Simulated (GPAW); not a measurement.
The Sc L₃ edge of atom 1 in ScHO2 (R-3m), with 6 O at 2.14 Å (distorted octahedral, site symmetry -3m), was computed in 3 ways: full core hole (charged cell), half core hole and no core hole. Program and functional: GPAW, LDA, Gaussian full width 0.9 eV up to 4 eV, rising linearly to 3.5 eV at 25 eV; cells of 4 and 16 atoms (the run without a hole in the smaller).

Each run is counted from its own lowest empty level or Fermi level and scaled to a mean of 1 over its first 20 eV.

| E (eV) | run 1 | run 2 | run 3 |
| --- | --- | --- | --- |
| -2.0 | 0.00 | 0.00 | 0.00 |
| -1.5 | 0.00 | 0.00 | 0.00 |
| -1.0 | 0.03 | 0.00 | 0.03 |
| -0.5 | 0.88 | 0.12 | 1.05 |
| 0.0 | 5.96 | 1.00 | 7.03 |
| 0.5 | 9.12 | 2.83 | 10.46 |
| 1.0 | 3.22 | 4.15 | 3.43 |
| 1.5 | 1.32 | 5.15 | 1.24 |
| 2.0 | 4.20 | 3.67 | 5.55 |
| 2.5 | 5.98 | 1.61 | 6.57 |
| 3.0 | 3.95 | 2.69 | 1.78 |
| 3.5 | 0.95 | 5.12 | 0.45 |
| 4.0 | 0.27 | 3.60 | 0.44 |
| 4.5 | 0.22 | 0.86 | 0.17 |
| 5.0 | 0.13 | 0.33 | 0.06 |
| 5.5 | 0.08 | 0.34 | 0.08 |
| 6.0 | 0.09 | 0.29 | 0.08 |
| 6.5 | 0.11 | 0.23 | 0.06 |
| 7.0 | 0.12 | 0.21 | 0.05 |
| 7.5 | 0.12 | 0.24 | 0.06 |
| 8.0 | 0.14 | 0.24 | 0.07 |
| 8.5 | 0.17 | 0.23 | 0.08 |
| 9.0 | 0.19 | 0.25 | 0.10 |
| 9.5 | 0.20 | 0.30 | 0.12 |
| 10.0 | 0.23 | 0.36 | 0.15 |
| 10.5 | 0.28 | 0.39 | 0.17 |
| 11.0 | 0.33 | 0.39 | 0.20 |
| 11.5 | 0.36 | 0.38 | 0.24 |
| 12.0 | 0.36 | 0.39 | 0.28 |
| 12.5 | 0.36 | 0.39 | 0.32 |
| 13.0 | 0.36 | 0.37 | 0.34 |
| 13.5 | 0.35 | 0.32 | 0.34 |
| 14.0 | 0.33 | 0.27 | 0.33 |
| 14.5 | 0.29 | 0.24 | 0.33 |
| 15.0 | 0.25 | 0.23 | 0.31 |
| 15.5 | 0.22 | 0.25 | 0.29 |
| 16.0 | 0.22 | 0.28 | 0.25 |
| 16.5 | 0.24 | 0.31 | 0.22 |
| 17.0 | 0.27 | 0.34 | 0.21 |
| 17.5 | 0.30 | 0.36 | 0.22 |
| 18.0 | 0.33 | 0.37 | 0.24 |
| 18.5 | 0.34 | 0.38 | 0.27 |
| 19.0 | 0.35 | 0.39 | 0.30 |
| 19.5 | 0.35 | 0.39 | 0.31 |
| 20.0 | 0.36 | 0.40 | 0.32 |
| 20.5 | 0.36 | 0.39 | 0.33 |
| 21.0 | 0.36 | 0.39 | 0.33 |
| 21.5 | 0.36 | 0.37 | 0.33 |
| 22.0 | 0.35 | 0.36 | 0.33 |
| 22.5 | 0.34 | 0.34 | 0.33 |
| 23.0 | 0.33 | 0.33 | 0.33 |
| 23.5 | 0.32 | 0.32 | 0.32 |
| 24.0 | 0.31 | 0.32 | 0.31 |
| 24.5 | 0.31 | 0.32 | 0.30 |
| 25.0 | 0.32 | 0.32 | 0.30 |
| 25.5 | 0.32 | 0.33 | 0.30 |
| 26.0 | 0.33 | 0.34 | 0.31 |
| 26.5 | 0.35 | 0.34 | 0.32 |
| 27.0 | 0.35 | 0.35 | 0.34 |
| 27.5 | 0.36 | 0.35 | 0.35 |
| 28.0 | 0.36 | 0.35 | 0.36 |
| 28.5 | 0.36 | 0.35 | 0.37 |
| 29.0 | 0.37 | 0.36 | 0.37 |
| 29.5 | 0.37 | 0.38 | 0.37 |
| 30.0 | 0.38 | 0.40 | 0.37 |
| 30.5 | 0.39 | 0.42 | 0.37 |
| 31.0 | 0.41 | 0.44 | 0.37 |
| 31.5 | 0.43 | 0.45 | 0.38 |
| 32.0 | 0.44 | 0.46 | 0.40 |

Q: Which run is which?

Run 1: half core hole (area from −2 to 6 eV 18.2, main maxima 0.4 eV (9.43) and 2.5 eV (5.98)). Run 2: no core hole (area from −2 to 6 eV 15.8, main maxima 1.5 eV (5.15), 3.6 eV (5.25) and 10.8 eV (0.40)). Run 3: full core hole (charged cell) (area from −2 to 6 eV 19.2, main maxima 0.4 eV (10.90) and 2.3 eV (7.38)). With each curve scaled to its own mean, the area from −2 to 6 eV with the hole is 19.2 against 15.8, and the centre of weight from −1 to 20 eV moves by -1.7 eV: the hole pulls the absorber's empty states down.

Wall times in the study that this comes from, which may hold more runs than are used here (GPAW, LDA, ScHO2, cutoff 500 eV), all on 4 MPI ranks of Intel Xeon 6975P-C (Granite Rapids), shared host:

| run | atoms | k-mesh | spectrum's k-mesh | empty bands | core hole | wall time |
| --- | --- | --- | --- | --- | --- | --- |
| SCF | 4 | 9×9×9 | – | – | – | 39 s |
| core-level spectrum | 4 | 9×9×9 | 8×8×8 | 33 | – | 1.9 min |
| core-level spectrum | 16 | 4×4×4 | 5×5×5 | 120 | FCH | 1.9 min |
| core-level spectrum | 16 | 4×4×4 | 5×5×5 | 120 | HCH | 1.9 min |

[Hosts, paths, dates, database ids (printed as entryN), source tags and the programs' standing remarks are cut or masked in the printed files.]

[Lists of maxima count a maximum above −3 eV only where it reaches 4 % of the highest in the window and stands out from its surroundings by 2 % of it (1.5 % where it reaches 55 %); shoulders and weaker maxima are passed over, and of the rest the first, up to two pre-edge ones and the few strongest are named.]
